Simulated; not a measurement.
# MoSeS (model structure) sheet: optical absorption, part 2 of 2

A sheet has no bulk dielectric constant, so the results for MoSeS (model structure) are given per area. The structure is a model built here, which may or may not match a known phase.

DFT, PBE, plane-wave PAW, default files, scalar-relativistic, independent-particle optical response without local fields.

So far: Set-up; Relaxation.

**3. Ground state and bands**

The self-consistent density comes first; it also tells whether there is a gap, which decides the occupations and the need for a Drude term.

This step: DFT, PBE, plane-wave PAW, default files, scalar-relativistic, ground state.

File input.yaml:

```yaml
crystal:
  lattice:
    - [3.2258205775, 2.8e-09, 0.0]
    - [1.6129102863, 2.7936425696, 0.0]
    - [0.0, 0.0, 30.1417896375]
  atoms:
    - { symbol: Mo, position: [0.3333333333, 0.3333333333, 0.31339302] }
    - { symbol: Se, position: [0.6666666667, 0.6666666667, 0.3726214565] }
    - { symbol: S, position: [0.0, 0.0, 0.2623780324] }
  periodic: [true, true, false]
kpoints:
  mp_grid: { grid: [8, 8, 1] }
  band_path:
    path:
      - [0.0, 0.0, 0.0]
      - [0.0, -0.5, 0.0]
      - [0.33333333, -0.33333333, 0.0]
      - [0.0, 0.0, 0.0]
    npoints: 20
scf:
  occupations: { method: fermi_dirac, width: 0.05 }
  n_extra_bands: 7
hamiltonian:
  xc: pbe
  pseudopotentials: { kind: paw }
output:
  forces: true
  stress: true
  populations: true
  write_bands: true
  write_density: true
  write_potential: true
  elf: true
  volumetric_format: npy
```

Run with:

```bash
> dft run input.yaml --threads 4 --pin off --max-ram 8192MiB --backend cpu --events-out ev --progress --plain --runs-dir out
```

Numbers of over 12 decimals in the logs are rounded to 6 here.

Log:

```text
[...]
Crystal: 3 atoms, lattice volume = 271.631 Å³
Basis set: ecut = 420 eV, 5393 PW (Γ), exchange–correlation on 48×48×432 points (8 copies of the dense FFT grid, shifted against one another)
Bands: 25, of which v1, the nominal top of the filled ones, is band 18 counted from 1 (17 counted from 0)
Symmetry: 6 space group operations
[...]
k-points: 10 of 64 (time reversal used)
[...]
SCF iter   1: F=—  HF=-11328.755910 eV  |F-HF|=—  |Δ(HF+E_count)|=         —  Δρ=2.25e-3  dr2=1.20e-1  ethr=1.77e-3  ⟨swp⟩=14.5  Hψ=2111  notcnv=0  defer=5
[...]
SCF iter   8: F=-11328.749128 eV  HF=-11328.749128 eV  |F-HF|=1.46e-8  |Δ(HF+E_count)|=   6.66e-8  Δρ=1.74e-6  dr2=1.14e-8  ethr=2.78e-10  ⟨swp⟩=28.0  Hψ=2781  notcnv=0
SCF 1 converged in 8 iterations: F = -11328.749128 eV  dr2 = 1.14e-8
[...]
NSCF: frozen V_eff on 61 k-points
WARN: The input density's exchange-correlation potential varies sharply where the density is thin. Do not read a vacuum level from v_tot or v_xc, or from such a field of the output density. On a cell that repeats whose density bears no net charge and no dipole along the vacuum's axis use v_es (v_loc + v_h of the components); under efield.dipole_correction with no amplitude use v_es + v_field, which holds any external [...]
SCF converged after 8 iterations
Free energy (F): -11328.749128 eV
[...]
Internal energy: -11328.741849 eV  (E = F + TS)
E sigma→0 (E₀):  -11328.745489 eV
Entropy (-TS):   -0.007279 eV (-2.426 meV/atom)
Fermi energy:    -4.844258 eV
[...]
--- Forces (eV/Å), atoms counted from 1 ---
  atom   1  Mo    -0.00000000     0.00000000     0.01688695
  atom   2  Se    -0.00000000    -0.00000000    -0.00624469
  atom   3  S      0.00000000     0.00000000    -0.01066886
  max |Σ_I F_I| component: 2.66e-5 eV/Å
--- 2D stress c σ (N/m, compression-positive) ---
       -0.036822       0.000000       0.000000
        0.000000      -0.036822       0.000000
        0.000000       0.000000       0.000000
  P = ½ c Tr σ = -0.0368 N/m
--- Band table (eV; the first three rows and the last of 10) ---
  k-point 0: bands = [... 14 lower, -7.9900, -5.7827, -5.6283, -5.6283, -4.5256, -4.5256, -1.5922, -1.5922, ... 3 higher]
  k-point 1: bands = [... 14 lower, -7.4330, -6.6905, -6.0994, -5.7785, -4.5230, -4.1323, -2.3584, -1.7217, ... 3 higher]
  k-point 2: bands = [... 14 lower, -8.1988, -7.2802, -6.3969, -6.1909, -4.4236, -3.9150, -2.4280, -1.7404, ... 3 higher]
  k-point 9: bands = [... 14 lower, -8.8695, -8.7294, -8.1120, -4.9959, -4.1597, -3.7227, -2.2395, -1.3101, ... 3 higher]
  the weakly bound empty levels are not read free of the cell's end (no_gap_told)
--- Löwdin populations: 3 sites ---
  site symbol       q [e]
     0     Mo     13.6855
     1     Se     16.0572
     2      S      6.0749
  spilling = 0.005066 (of n_electrons = 36.000000)
```

It took 5.8 s on 4 threads of Intel Xeon Platinum 8488C (Sapphire Rapids), shared host; peak memory 0.72 GiB; 22 s of CPU time.

In the SCF lines HF is the Harris–Foulkes energy and dr2 the Hartree energy of the density residual, in eV; the loop may stop once dr2 is under the threshold and the program's other checks hold. Hψ counts applications of the Hamiltonian.

Numbers from this step:

| Property | Result |
| --- | --- |
| free energy | -11328.7491 eV |
| Fermi energy | -4.844 eV |
| electrons | 36 |
| symmetry operations | 6 |
| gap on the path | 0 eV |

There are states at the Fermi level within the smearing, so the occupations stay smeared and the carriers get a Drude term. The cell is left with forces up to 0.02 eV/Å after its relaxation.

The electronic bands at the labelled points (eV, zero at the Fermi level; # counts the bands kept):

| point | #4 | #5 | #6 | #7 | #8 | #9 | #10 | #11 |
| --- | --- | --- | --- | --- | --- | --- | --- | --- |
| Γ | -3.15 | -0.94 | -0.78 | -0.78 | 0.32 | 0.32 | 3.25 | 3.25 |
| halfway | -3.35 | -2.44 | -1.55 | -1.35 | 0.42 | 0.93 | 2.42 | 3.10 |
| M | -3.73 | -2.87 | -1.97 | -1.26 | 1.12 | 1.62 | 3.25 | 3.76 |
| halfway | -4.02 | -3.45 | -2.88 | -0.63 | 0.97 | 1.40 | 2.49 | 3.75 |
| K | -3.77 | -3.74 | -3.73 | 0.24 | 0.47 | 0.87 | 3.08 | 3.09 |
| halfway | -3.50 | -2.88 | -2.09 | -0.75 | 0.12 | 1.14 | 2.22 | 3.12 |
| Γ | -3.15 | -0.94 | -0.78 | -0.78 | 0.32 | 0.32 | 3.25 | 3.25 |

Valence density in the ca plane at fractional y = 0.000, with atoms of S within 0.2 Å of it. It is the smooth field of the valence electrons, not physical close to the nuclei.

Ten even steps from '0' (0.0 e/Å³) to '9' (1.1 e/Å³), each cell a mean:
```
00000000000015976962111100000000000000000000
00000000000002588742211121100000000000000000
00000000000000233333433333210000000000000000
00000000000000011235643455310000000000000000
00000000000000112234543444310000000000000000
00000000000001355533322222210000000000000000
00000000000013799852111111000000000000000000
00000000000015953963110000000000000000000000
```
Atoms in or near the plane, at fractional coordinates: S at (0.26, 0.00).

Electrostatic potential energy in the ca plane at fractional y = 0.000, with atoms of S within 0.2 Å of it. With pseudopotentials it is smooth inside the atoms' cores, unlike the true potential.

Values in eV, 5 rows by 16 columns, each cell a mean:
```
  0   0   0   0  -3 -27 -20  -5  -3  -3  -1   0   0   0   0   0
  0   0   0   0  -1  -8  -9 -13  -8  -8  -1   0   0   0   0   0
  0   0   0   0   0  -2  -8 -20 -12 -13  -2   0   0   0   0   0
  0   0   0   0  -1 -14 -12 -10  -6  -6  -1   0   0   0   0   0
  0   0   0   0  -3 -29 -22  -4  -2  -2  -1   0   0   0   0   0
```
Atoms in or near the plane, at fractional coordinates: S at (0.26, 0.00).

**4. Spectrum**

The spectrum is a sum over vertical transitions between filled and empty bands at the fixed density, so many empty bands are needed.

This step: DFT, PBE, plane-wave PAW, default files, scalar-relativistic, independent-particle optical response without local fields.

input.yaml, the sections that differ from step 3:

```yaml
kpoints:
  mp_grid: { grid: [10, 10, 1] }
scf:
  occupations: { method: fermi_dirac, width: 0.05 }
output:
  optics:
    e_range: [0, 15]
    de: 0.05
    sigma: 0.2
    drude_damping: 0.1
    nscf_kmesh: { grid: [27, 27, 1] }
    bands: { spectra_wanted_up_to: 15 }
# crystal, hamiltonian: as in step 3
```

Log:

```text
[...]
Crystal: 3 atoms, lattice volume = 271.631 Å³
Basis set: ecut = 420 eV, 5393 PW (Γ)
Bands: 22, of which v1, the nominal top of the filled ones, is band 18 counted from 1 (17 counted from 0)
Symmetry: 6 space group operations
[...]
k-points: 14 of 100 (time reversal used)
[...]
SCF iter   1: F=—  HF=-11328.767870 eV  |F-HF|=—  |Δ(HF+E_count)|=         —  Δρ=2.37e-3  dr2=1.33e-1  ethr=1.77e-3  ⟨swp⟩=13.0  Hψ=2453  notcnv=0
[...]
SCF iter  10: F=-11328.759993 eV  HF=-11328.759993 eV  |F-HF|=7.28e-12  |Δ(HF+E_count)|=  7.28e-12  Δρ=3.23e-8  dr2=2.12e-12  ethr=1.00e-12  ⟨swp⟩=6.2  Hψ=1179  notcnv=0
SCF 1 converged in 10 iterations: F = -11328.759993 eV  dr2 = 2.12e-12
[...]
WARN: output.optics: on 6 of the rows wanted, those up to 15.000 eV, the energy-loss function is not bounded in the bands left out, and is left empty along some axis. In full: what the bands over the 80 summed would add to eps1, eps2 and the energy-loss function is held between a lower and an upper bound (6 Lanczos steps). eps1, eps2 and their loss function (loss_summed_bands) are given on every row as the summed ban [...]
SCF converged after 10 iterations
Free energy (F): -11328.759993 eV
[...]
Internal energy: -11328.747841 eV  (E = F + TS)
E sigma→0 (E₀):  -11328.753917 eV
Entropy (-TS):   -0.012152 eV (-4.051 meV/atom)
Fermi energy:    -4.757908 eV
[...]
--- Band table (eV; the first three rows and the last of 14) ---
  k-point 0: bands = [... 14 lower, -7.9950, -5.7923, -5.6446, -5.6446, -4.5254, -4.5254, -1.5971, -1.5971]
  k-point 1: bands = [... 14 lower, -7.5134, -6.3799, -5.9904, -5.7691, -4.5320, -4.2301, -2.1744, -1.6935]
  k-point 2: bands = [... 14 lower, -8.0782, -7.1540, -6.3679, -5.9645, -4.5184, -3.9599, -2.6108, -1.7734]
  k-point 13: bands = [... 14 lower, -8.9205, -8.5048, -8.3420, -4.7248, -4.5183, -3.7102, -2.2170, -1.3659]
  the weakly bound empty levels are not read free of the cell's end (no_gap_told)
```

It took 99 s on 4 threads; peak memory 3 GiB.

Numbers from this step:

| Quantity | Value |
| --- | --- |
| strongest absorbance peak | 5.360 eV |
| peak absorbance | 16.46 % |
| bands summed | 80 |
| spectra valid up to | 23.79 eV |
| program's estimate of the k-sum error in Im epsilon | 0.02 % |
| electrons in the f-sum | 21.45 |

The absorbance of the free sheet, E ∥ x or y has structure finer than the step of the table below, so its rows give means over 0.25 eV, whole bins alone (the curve runs from 0.3 to 15 eV). Peaks (eV: height): 1.400: 15.0, 4.450: 15.8, 5.350: 16.5, 7.000: 10.9, 9.050: 14.9, 10.800: 15.9, 14.200: 9.69.

The absorbance of the free sheet, E ∥ x or y by photon energy; means over each step:

| photon energy (eV) | absorbance of the free sheet, E ∥ x or y (%) |
| --- | --- |
| 0.50 | 8.05 |
| 0.75 | 7.09 |
| 1.00 | 9.37 |
| 1.25 | 13.7 |
| 1.50 | 14.6 |
| 1.75 | 12.1 |
| 2.00 | 11.0 |
| 2.25 | 10.1 |
| 2.50 | 7.60 |
| 2.75 | 6.77 |
| 3.00 | 7.38 |
| 3.25 | 8.57 |
| 3.50 | 8.62 |
| 3.75 | 9.45 |
| 4.00 | 10.6 |
| 4.25 | 12.9 |
| 4.50 | 15.3 |
| 4.75 | 12.8 |
| 5.00 | 13.1 |
| 5.25 | 15.7 |
| 5.50 | 15.5 |
| 5.75 | 13.2 |
| 6.00 | 11.1 |
| 6.25 | 9.31 |
| 6.50 | 9.12 |
| 6.75 | 9.40 |
| 7.00 | 10.5 |
| 7.25 | 8.25 |
| 7.50 | 6.65 |
| 7.75 | 7.70 |
| 8.00 | 6.56 |
| 8.25 | 5.87 |
| 8.50 | 7.11 |
| 8.75 | 11.2 |
| 9.00 | 14.5 |
| 9.25 | 12.4 |
| 9.50 | 10.9 |
| 9.75 | 11.6 |
| 10.00 | 13.0 |
| 10.25 | 14.6 |
| 10.50 | 14.8 |
| 10.75 | 15.6 |
| 11.00 | 15.2 |
| 11.25 | 13.5 |
| 11.50 | 12.5 |
| 11.75 | 12.1 |
| 12.00 | 11.0 |
| 12.25 | 10.6 |
| 12.50 | 10.5 |
| 12.75 | 9.50 |
| 13.00 | 8.38 |
| 13.25 | 8.11 |
| 13.50 | 8.65 |
| 13.75 | 9.40 |
| 14.00 | 9.39 |
| 14.25 | 9.56 |
| 14.50 | 8.40 |
| 14.75 | 7.72 |

The Im polarisability per area, E ∥ x or y has structure finer than the step of the table below, so its rows give means over 0.5 eV, whole bins alone (the curve runs from 0.3 to 15 eV). Peaks (eV: height): 1.30: 20.7, 4.45: 6.66.

The Im polarisability per area, E ∥ x or y by photon energy; means over each step:

| photon energy (eV) | Im polarisability per area, E ∥ x or y (Å) |
| --- | --- |
| 1.0 | 16.8 |
| 1.5 | 17.6 |
| 2.0 | 9.83 |
| 2.5 | 5.46 |
| 3.0 | 4.24 |
| 3.5 | 4.33 |
| 4.0 | 4.73 |
| 4.5 | 5.98 |
| 5.0 | 4.88 |
| 5.5 | 5.22 |
| 6.0 | 3.31 |
| 6.5 | 2.43 |
| 7.0 | 2.47 |
| 7.5 | 1.60 |
| 8.0 | 1.41 |
| 8.5 | 1.51 |
| 9.0 | 2.78 |
| 9.5 | 2.10 |
| 10.0 | 2.37 |
| 10.5 | 2.65 |
| 11.0 | 2.56 |
| 11.5 | 1.98 |
| 12.0 | 1.65 |
| 12.5 | 1.47 |
| 13.0 | 1.13 |
| 13.5 | 1.11 |
| 14.0 | 1.18 |
| 14.5 | 1.01 |

The Re polarisability per area, E ∥ x or y by photon energy:

| photon energy (eV) | Re polarisability per area, E ∥ x or y (Å) |
| --- | --- |
| 0.5 | -3.74 |
| 1.0 | 8.90 |
| 1.5 | -1.50 |
| 2.0 | -2.57 |
| 2.5 | -2.63 |
| 3.0 | 0.361 |
| 3.5 | 0.652 |
| 4.0 | 1.29 |
| 4.5 | -0.0598 |
| 5.0 | 0.211 |
| 5.5 | -1.82 |
| 6.0 | -2.20 |
| 6.5 | -1.26 |
| 7.0 | -1.24 |
| 7.5 | -0.948 |
| 8.0 | -0.727 |
| 8.5 | 0.488 |
| 9.0 | 0.00552 |
| 9.5 | -0.411 |
| 10.0 | -0.110 |
| 10.5 | -0.607 |
| 11.0 | -1.30 |
| 11.5 | -1.39 |
| 12.0 | -1.48 |
| 12.5 | -1.41 |
| 13.0 | -1.36 |
| 13.5 | -1.07 |
| 14.0 | -1.16 |
| 14.5 | -1.38 |
| 15.0 | -1.34 |

**5. Results**

```yaml
gap_on_the_path: 0 eV
strongest_absorbance_peak: 5.36 eV
peak_absorbance: 16.5 %
```

In words: At this level (PBE, independent particles) the MoSeS sheet is metallic or nearly so and absorbs 10.2 % of green light at normal incidence. In the base run the highest peak of the absorbance, the carriers’ rise at the lowest energies apart, is 16.5 % of normally incident light, at 5.36 eV (E ∥ x, up to 15 eV). The carriers' damping of 0.1 eV is typed, not computed; it shapes the response at the lowest energies. The run has no spin polarisation; magnetic order or correlation, untested here, could change the spectrum. In the base run the cell is 30.1 Å high, and the in-plane polarisability is (ε − 1) times that height over 4π; a run in another cell uses its own height. Bands touch or overlap by little at this level, so the carriers are few and their weight hangs on smearing, mesh and functional. The Fermi-Dirac width of 0.05 eV acts as an electron temperature of 580 K in the carriers' term.

[Logs are printed without paths, hosts, clocks, repeated set-up lines and the standing remarks that a program may print on its own settings, such as how far it seeks lower states.]

[Hosts, paths, dates, database ids (printed as entryN), source tags and the programs' standing remarks are cut or masked in the printed files.]
